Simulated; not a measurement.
**NMR shift of metallic Cu3Pt from a Zeeman field**

Wanted: spin susceptibility and spin part of the Knight shift of Cu3Pt, from the response to a Zeeman field.

Program: an electronic-structure code. Level of theory: DFT, PBE, plane-wave PAW, default files (PAW set soft_2), collinear spin, scalar-relativistic. Results are calculated unless marked as measured.

## Step 1: The starting structure

The structure is cubic, space group Pm-3m (No. 221). Conventional cell: a = 3.710 Å, b = 3.710 Å, c = 3.710 Å, α = 90.00°, β = 90.00°, γ = 90.00°. Nearest to Pt lie 12 Cu at 2.62 Å. Nearest to Cu lie 8 Cu at 2.62 Å and 4 Pt at 2.62 Å. Farther neighbours are not listed.

The cell is an entry of the Crystallography Open Database; it need not be the form that is stable at ambient conditions.

## Step 2: The crystal in a Zeeman field

A field acting on the spins alone polarises the electrons at the Fermi level, and through exchange the cores. The spin density that this leaves at a nucleus gives the contact field (2μ₀/3) μB ρ_s, and its ratio to B is the isotropic contact shift K; the spin-dipolar anisotropy is not included. The field, 400 T, is far above laboratory fields so that the moment stands clear of numerical noise; it splits the spins by 46 meV, against a smearing of 70 meV. The net moment comes from states near the Fermi level, so the mesh must be dense.

input.yaml

```yaml
crystal:
  lattice:
    - [3.71, 0.0, 0.0]
    - [0.0, 3.71, 0.0]
    - [0.0, 0.0, 3.71]
  atoms:
    - { symbol: Pt, position: [0.0, 0.0, 0.0] }
    - { symbol: Cu, position: [0.5, 0.5, 0.0] }
    - { symbol: Cu, position: [0.5, 0.0, 0.5] }
    - { symbol: Cu, position: [0.0, 0.5, 0.5] }
kpoints:
  mp_grid: { grid: [12, 12, 12] }
scf:
  lower_state_search: "off"
  occupations: { method: fermi_dirac, width: 0.07 }
  convergence: { dr2_threshold: 1.0e-10 }
hamiltonian:
  xc: pbe
output:
  efg: { contact_densities: true, quadrupole_moments_barn: { Cu: -0.22 } }
  forces: false
  dos: { de: 0.02 }
  write_density: true
  write_potential: true
  elf: true
  volumetric_format: npy
magnetization:
  spin_polarized: true
  magnetic_field: 400
```

Run with:

```sh
> dft run input.yaml --threads 4 --pin off --max-ram 8192MiB --backend cpu --events-out ev --progress --plain --runs-dir out
```

Numbers of over 12 decimals in the logs are rounded to 6 here.

Log:

```text
[a pick of lines, long numbers rounded; other set-up, energy and force rows are left out]
Functional definition: PBE
Basis set: ecut = 420 eV, 1021 PW (Γ)
Symmetry: 48 space group operations
k-points: 84 of 1728
SCF iter   1: F=—  HF=-32401.636465 eV  |F-HF|=—  |Δ(HF+E_count)|=         —  Δρ=7.86e-2 (↑7.67e-2 ↓7.86e-2)  dr2=1.26e1  dr2_m=5.71e-4  M=0.049 μB ∫|m|=0.049 μB  β_m=1.00  ethr=3.10e-3  ⟨swp⟩=5.6  Hψ=24132  notcnv=0  defer=84
preconditioner: auto → Kerker (q_TF=auto, 2.909 Å⁻¹)  [metal: Δε(μ)=0.009 eV  Ē_g=9.331 eV  σ=0.070 eV  W_gap=0.03  n_scr=18 (ndim 8)  ℏωp=34.1 eV  f_vac=0.000  D(μ)=2.11/eV (n_scr^D=18)]
SCF iter   2: F=—  HF=-32399.785372 eV  |F-HF|=—  |Δ(HF+E_count)|=    1.85e0  Δρ=3.74e-2 (↑3.70e-2 ↓3.74e-2)  dr2=3.40e0  dr2_m=2.79e-5  M=0.057 μB ∫|m|=0.057 μB  β_m=1.00  ethr=3.10e-3  ⟨swp⟩=2.0  Hψ=13069  notcnv=0  defer=278
SCF iter   3: F=—  HF=-32397.075747 eV  |F-HF|=—  |Δ(HF+E_count)|=    2.71e0  Δρ=8.83e-2 (↑3.81e-2 ↓8.83e-2)  dr2=1.66e0  dr2_m=1.65e0  M=2.589 μB ∫|m|=2.589 μB  ethr=3.10e-3  ⟨swp⟩=2.0  Hψ=11753  notcnv=0  defer=278
SCF iter   4: F=—  HF=-32398.916228 eV  |F-HF|=—  |Δ(HF+E_count)|=         —  Δρ=6.17e-2 (↑6.17e-2 ↓3.72e-2)  dr2=5.72e-1  dr2_m=1.06e0  M=0.427 μB ∫|m|=0.427 μB  β_m=0.30  ethr=2.22e-3  ⟨swp⟩=1.5  Hψ=8903  notcnv=0  defer=235
SCF iter   5: F=—  HF=-32398.983892 eV  |F-HF|=—  |Δ(HF+E_count)|=   6.77e-2  Δρ=4.11e-2 (↑4.11e-2 ↓3.37e-2)  dr2=1.31e-1  dr2_m=6.24e-1  M=0.320 μB ∫|m|=0.320 μB  β_m=0.30  ethr=7.63e-4  ⟨swp⟩=2.0  Hψ=8222  notcnv=0  defer=244
SCF iter   6: F=—  HF=-32399.015848 eV  |F-HF|=—  |Δ(HF+E_count)|=   3.20e-2  Δρ=3.13e-2 (↑3.13e-2 ↓2.49e-2)  dr2=6.99e-2  dr2_m=3.56e-1  M=0.248 μB ∫|m|=0.248 μB  β_m=0.30  ethr=1.74e-4  ⟨swp⟩=2.4  Hψ=10100  notcnv=0  defer=250
SCF iter   7: F=—  HF=-32399.042423 eV  |F-HF|=—  |Δ(HF+E_count)|=   2.66e-2  Δρ=2.67e-2 (↑1.68e-2 ↓2.67e-2)  dr2=5.06e-2  dr2_m=2.14e-1  M=0.184 μB ∫|m|=0.184 μB  β_m=0.30  ethr=9.32e-5  ⟨swp⟩=2.0  Hψ=11781  notcnv=0  defer=250
SCF iter   8: F=—  HF=-32399.068516 eV  |F-HF|=—  |Δ(HF+E_count)|=   2.61e-2  Δρ=2.01e-2 (↑1.25e-2 ↓2.01e-2)  dr2=2.79e-2  dr2_m=1.21e-1  M=0.146 μB ∫|m|=0.147 μB  β_m=0.30  ethr=6.74e-5  ⟨swp⟩=1.0  Hψ=8913  notcnv=0  defer=249
SCF iter   9: F=—  HF=-32399.079855 eV  |F-HF|=—  |Δ(HF+E_count)|=   1.13e-2  Δρ=1.42e-2 (↑1.01e-2 ↓1.42e-2)  dr2=7.68e-3  dr2_m=6.81e-2  M=0.120 μB ∫|m|=0.120 μB  β_m=0.65  ethr=3.72e-5  ⟨swp⟩=1.1  Hψ=7287  notcnv=0  defer=249
SCF iter  10: F=—  HF=-32399.102066 eV  |F-HF|=—  |Δ(HF+E_count)|=   2.22e-2  Δρ=7.02e-3 (↑4.74e-3 ↓7.02e-3)  dr2=4.65e-2  dr2_m=7.84e-4  M=0.047 μB ∫|m|=0.047 μB  β_m=0.48  ethr=1.02e-5  ⟨swp⟩=2.0  Hψ=14516  notcnv=0  defer=250
SCF iter  11: F=—  HF=-32399.091342 eV  |F-HF|=—  |Δ(HF+E_count)|=         —  Δρ=1.40e-3 (↑5.96e-4 ↓1.40e-3)  dr2=3.79e-4  dr2_m=3.29e-4  M=0.035 μB ∫|m|=0.035 μB  β_m=0.48  ethr=1.02e-5  ⟨swp⟩=5.6  Hψ=21714  notcnv=0  defer=227
SCF iter  12: F=—  HF=-32399.091710 eV  |F-HF|=—  |Δ(HF+E_count)|=   3.68e-4  Δρ=5.94e-4 (↑4.60e-4 ↓5.94e-4)  dr2=1.37e-5  dr2_m=1.22e-4  M=0.038 μB ∫|m|=0.038 μB  β_m=0.68  ethr=5.06e-7  ⟨swp⟩=2.0  Hψ=12312  notcnv=0  defer=197
SCF iter  13: F=—  HF=-32399.091999 eV  |F-HF|=—  |Δ(HF+E_count)|=   2.89e-4  Δρ=1.06e-3 (↑7.28e-4 ↓1.06e-3)  dr2=9.94e-4  dr2_m=1.75e-5  M=0.040 μB ∫|m|=0.040 μB  β_m=0.68  ethr=1.82e-8  ⟨swp⟩=2.7  Hψ=14538  notcnv=0  defer=197
SCF iter  14: F=—  HF=-32399.091845 eV  |F-HF|=—  |Δ(HF+E_count)|=   1.54e-4  Δρ=9.73e-5 (↑9.73e-5 ↓6.55e-5)  dr2=9.73e-6  dr2_m=6.90e-7  M=0.041 μB ∫|m|=0.041 μB  β_m=0.75  ethr=1.82e-8  ⟨swp⟩=2.9  Hψ=14807  notcnv=0  defer=197
SCF iter  15: F=—  HF=-32399.091858 eV  |F-HF|=—  |Δ(HF+E_count)|=   1.30e-5  Δρ=6.15e-5 (↑6.15e-5 ↓3.49e-5)  dr2=2.41e-6  dr2_m=1.15e-7  M=0.041 μB ∫|m|=0.041 μB  β_m=0.88  ethr=1.30e-8  ⟨swp⟩=2.0  Hψ=13064  notcnv=0  defer=197
SCF iter  16: F=—  HF=-32399.091864 eV  |F-HF|=—  |Δ(HF+E_count)|=   5.77e-6  Δρ=9.80e-6 (↑9.80e-6 ↓5.06e-6)  dr2=9.24e-8  dr2_m=4.76e-9  M=0.041 μB ∫|m|=0.041 μB  β_m=0.94  ethr=3.21e-9  ⟨swp⟩=2.1  Hψ=9906  notcnv=0  defer=197
SCF iter  17: F=—  HF=-32399.091864 eV  |F-HF|=—  |Δ(HF+E_count)|=   5.97e-9  Δρ=1.49e-6 (↑1.47e-6 ↓1.49e-6)  dr2=9.20e-9  dr2_m=3.83e-11  M=0.041 μB ∫|m|=0.041 μB  β_m=0.97  ethr=1.23e-10  ⟨swp⟩=2.2  Hψ=10382  notcnv=0  defer=197
SCF iter  18: F=—  HF=-32399.091864 eV  |F-HF|=—  |Δ(HF+E_count)|=   2.67e-9  Δρ=4.49e-7 (↑2.35e-7 ↓4.49e-7)  dr2=1.89e-10  dr2_m=1.54e-11  M=0.041 μB ∫|m|=0.041 μB  β_m=0.96  ethr=1.23e-11  ⟨swp⟩=2.0  Hψ=9894  notcnv=0  defer=197
SCF iter  19: F=-32399.091864 eV  HF=-32399.091864 eV  |F-HF|=1.82e-11  |Δ(HF+E_count)|=  5.82e-11  Δρ=1.65e-7 (↑1.65e-7 ↓7.59e-8)  dr2=2.56e-11  dr2_m=2.50e-12  M=0.041 μB ∫|m|=0.041 μB  β_m=0.87  ethr=1.00e-12  ⟨swp⟩=6.9  Hψ=23636  notcnv=0
SCF iter  20: F=-32399.091864 eV  HF=-32399.091864 eV  |F-HF|=0.00e0  |Δ(HF+E_count)|=  1.46e-11  Δρ=3.70e-8 (↑3.33e-8 ↓3.70e-8)  dr2=1.59e-12  dr2_m=2.78e-13  M=0.041 μB ∫|m|=0.041 μB  ethr=1.00e-12  ⟨swp⟩=1.1  Hψ=15519  notcnv=0
SCF converged after 20 iterations
Magnetization: 0.0410 μB (37.5205 up, 37.4795 down)
Absolute magnetization: 0.0410 μB (∫|ρ↑−ρ↓|, with the PAW one-centre terms)
Per-site moments (μB) at R_I (Å): [(0.00991986, 1.082139), (0.00844973, 1.082139), (0.00844973, 1.082139), (0.00844973, 1.082139)]
Free energy (F): -32399.091864 eV
Fermi energy:    18.129898 eV
--- PAW observables at the nuclei: V_zz in 10²¹ V/m², potentials from the cell's mean, atoms counted from 1 ---
  atom   1  Pt V_zz =    +0.000000   η = 0.0000   by run symmetry: forbidden
            electrostatic potential = -16120.540067 V   contact ρ = 12084525.933262 e/Å³   contact ρ_s (e/Å³): all electrons +0.182645, valence +0.216833
  atom   2  Cu V_zz =    +2.653192   η = 0.0000   by run symmetry: allowed   C_q = -14.1139 MHz
            electrostatic potential = -3765.292397 V   contact ρ = 147558.936496 e/Å³   contact ρ_s (e/Å³): all electrons +0.087378, valence +0.107497
  atom   3  Cu V_zz =    +2.653192   η = 0.0000   by run symmetry: allowed   C_q = -14.1139 MHz
            electrostatic potential = -3765.292397 V   contact ρ = 147558.936496 e/Å³   contact ρ_s (e/Å³): all electrons +0.087378, valence +0.107497
  atom   4  Cu V_zz =    +2.653192   η = 0.0000   by run symmetry: allowed   C_q = -14.1139 MHz
            electrostatic potential = -3765.292397 V   contact ρ = 147558.936496 e/Å³   contact ρ_s (e/Å³): all electrons +0.087378, valence +0.107497
--- Band table (eV; the first three rows and the last of 168) ---
  k-point 0 ↑: bands = ["-94.0295", "-94.0201", "-94.0201", "-79.7727", "-51.4294", "-51.4294", "-51.4294", "-51.3932", "-51.3932", "-51.3932", "-51.3756", "-51.3756", "-51.3756", "-34.0085", "-34.0085", "-34.0085", "8.8989", "12.7040", "12.7040", "13.5705", "13.5705", "13.5705", "13.7953", "15.4648", "15.4648", "15.4648", "16.3569", "16.3569", "16.8096", "16.9458", "16.9458", "16.9458", "17.4644", "17.4644", "18.0207", "18.0207", "18.0207", "19.9851", "19.9851", "19.9851", "25.2614", "26.9554", "26.9554", "29.7416", "29.7416"]
  k-point 1 ↑: bands = ["-94.0293", "-94.0202", "-94.0201", "-79.7727", "-51.4288", "-51.4288", "-51.4284", "-51.3933", "-51.3933", "-51.3932", "-51.3765", "-51.3760", "-51.3760", "-34.0090", "-34.0085", "-34.0085", "8.9860", "12.7442", "12.7454", "13.5955", "13.6004", "13.6004", "13.8180", "15.4364", "15.4866", "15.4866", "16.3330", "16.3649", "16.7878", "16.8560", "16.8560", "16.9458", "17.4092", "17.4342", "17.8037", "17.8037", "18.0174", "19.5475", "20.3146", "20.3146", "25.4992", "26.8683", "27.3209", "29.6839", "29.7261"]
  k-point 2 ↑: bands = ["-94.0289", "-94.0206", "-94.0200", "-79.7727", "-51.4274", "-51.4274", "-51.4258", "-51.3937", "-51.3937", "-51.3933", "-51.3793", "-51.3770", "-51.3770", "-34.0106", "-34.0085", "-34.0085", "9.2440", "12.8427", "12.8635", "13.6682", "13.6898", "13.6898", "13.8867", "15.3543", "15.5515", "15.5515", "16.2638", "16.3871", "16.5814", "16.5814", "16.7203", "16.9460", "17.2341", "17.3527", "17.4172", "17.4172", "18.0087", "18.6037", "21.0517", "21.0517", "25.8005", "26.6350", "28.4574", "29.4473", "29.4473"]
  k-point 83 ↓: bands = ["-93.9679", "-93.9679", "-93.9679", "-79.7209", "-51.3952", "-51.3645", "-51.3645", "-51.3645", "-51.3281", "-51.3281", "-51.3191", "-51.3191", "-51.3191", "-33.9616", "-33.9616", "-33.9616", "12.6470", "12.6470", "12.6470", "13.3784", "15.2115", "15.2115", "15.4764", "15.4764", "15.4764", "15.5641", "15.5641", "15.5641", "16.8742", "16.8742", "16.8742", "17.3399", "17.4202", "17.4202", "17.4202", "17.6709", "17.6709", "17.7792", "17.7792", "17.7792", "21.9454", "23.5976", "23.5976", "23.5976", "37.0273"]
```

It took 11 s on 4 threads of Arm Neoverse V2, shared host; peak memory 0.6 GiB.

The moment is 0.0410 μB a cell, a spin susceptibility of 14.3 × 10⁻⁶ emu per mole of atoms. With 7.769 T for 1 e/Å³:

```csv
site,nucleus,contact shift (ppm),from valence states,rest (mostly cores)
Pt,195Pt,3550,4210,-664
Cu,63Cu,1700,2090,-391
```

The split depends on the files: semicore shells that they treat as valence count in the first part.

Spin density in the ac plane at fractional y = 0.000, with atoms of Pt and Cu within 0.2 Å of it.

Ten even steps from '0' (0.02 × 1e-2 e/Å³) to '9' (2.62 × 1e-2 e/Å³), each cell a mean:
```
11100000000011
11000000000001
00000000000000
00000000000000
00000000000000
00000034200000
00000169400000
00000146300000
00000011000000
00000000000000
00000000000000
10000000000001
11000000000011
11100000000011
```
Columns run along a (3.7 Å), rows up along c (3.7 Å). Atoms in or near the plane, at fractional coordinates: Pt at (0.00, 0.00), Cu at (0.50, 0.50).

## Step 3: Is the response linear?

The shift is a ratio that holds only while the moment grows in step with the field, so the field is doubled.

Edit input.yaml of step 2 so:

```diff
@@ -21,9 +21,4 @@
   forces: false
-  dos: { de: 0.02 }
-  write_density: true
-  write_potential: true
-  elf: true
-  volumetric_format: npy
 magnetization:
   spin_polarized: true
-  magnetic_field: 400
+  magnetic_field: 800
```

Log:

```text
[a pick of lines, long numbers rounded; other set-up, energy and force rows are left out]
[...]
Basis set: ecut = 420 eV, 1021 PW (Γ)
[... 1 set-up line as in the run before ...]
k-points: 84 of 1728
[...]
SCF converged after 19 iterations
Magnetization: 0.0817 μB (37.5409 up, 37.4591 down)
Absolute magnetization: 0.0817 μB (∫|ρ↑−ρ↓|, with the PAW one-centre terms)
Per-site moments (μB) at R_I (Å): [(0.019828, 1.082139), (0.016820, 1.082139), (0.016820, 1.082139), (0.016820, 1.082139)]
Free energy (F): -32399.093285 eV
Fermi energy:    18.132687 eV
[...]
atom   1  Pt V_zz =    -0.000000   η = 0.0000   by run symmetry: forbidden
[...]
atom   2  Cu V_zz =    +2.642206   η = 0.0000   by run symmetry: allowed   C_q = -14.0554 MHz
[...]
atom   3  Cu V_zz =    +2.642206   η = 0.0000   by run symmetry: allowed   C_q = -14.0554 MHz
[...]
atom   4  Cu V_zz =    +2.642206   η = 0.0000   by run symmetry: allowed   C_q = -14.0554 MHz
[...]
```

The job ended after 9.1 s (4 threads; peak memory 0.59 GiB; 32 s of CPU time).

The moment goes from 0.0410 to 0.0817 μB, a factor of 1.99, and the shift of Pt from 3550 to 3550 ppm. The response is linear on all sites, to 3 % of the larger of shift and valence part or 3 ppm; the largest move is -7 ppm, on Cu.

## Step 4: Other settings

Each row names what differs in the settings from the first run, the PAW files staying the same unless named (PBE, default files (PAW set soft_2), mesh 12×12×12, fermi dirac smearing of 0.07 eV, cutoff 420 eV, 400 T). Shifts in ppm; times on 4 threads of Arm Neoverse V2, shared host.

```csv
run,time,χ_s (10⁻⁶ emu/mol),Pt,Cu
first run,11 s,14.3,3550,1700
2000 T,8.8 s,14.2,3630,1650
fermi dirac 0.05 eV,9.4 s,13.9,3600,1790
fermi dirac 0.1 eV,9.3 s,15.0,3610,1600
```

## Step 5: Results

| Quantity | Value |
| --- | --- |
| 195Pt contact shift | 3550 ppm |
| 63Cu contact shift | 1700 ppm |
| spin susceptibility | 14.3 × 10⁻⁶ emu per mole of atoms |

**Reading.** The spin part of the Knight shift is 3550 ppm on Pt and 1700 ppm on Cu in the first run. For its size, with shifts under 60 ppm counted as 60, Cu moves most with the settings. Widening the smearing to 0.1 eV changes the shift of Cu by -6 %. No row of the table has a finer mesh on this cell, so the value may still hold a sampling error. Narrowing the smearing to 0.05 eV on the same mesh changes the shift of Cu by +5 %; a narrower smearing also needs a finer mesh, so this mixes a real change with noise. Over the rows of this table on the first cell the shift spans 3550 to 3630 ppm on Pt and 1600 to 1790 ppm on Cu. 1 further run of this session (failed, refused or on trial settings) is not shown. The orbital shift is left out; on d- and f-block metals such as Pt and Cu it can be large. Spin-orbit coupling is missing.

[Logs are printed without paths, hosts, clocks, repeated set-up lines and the standing remarks that a program may print on its own settings, such as how far it seeks lower states.]

[Hosts, paths, dates, database ids (printed as entryN), source tags and the programs' standing remarks are cut or masked in the printed files.]
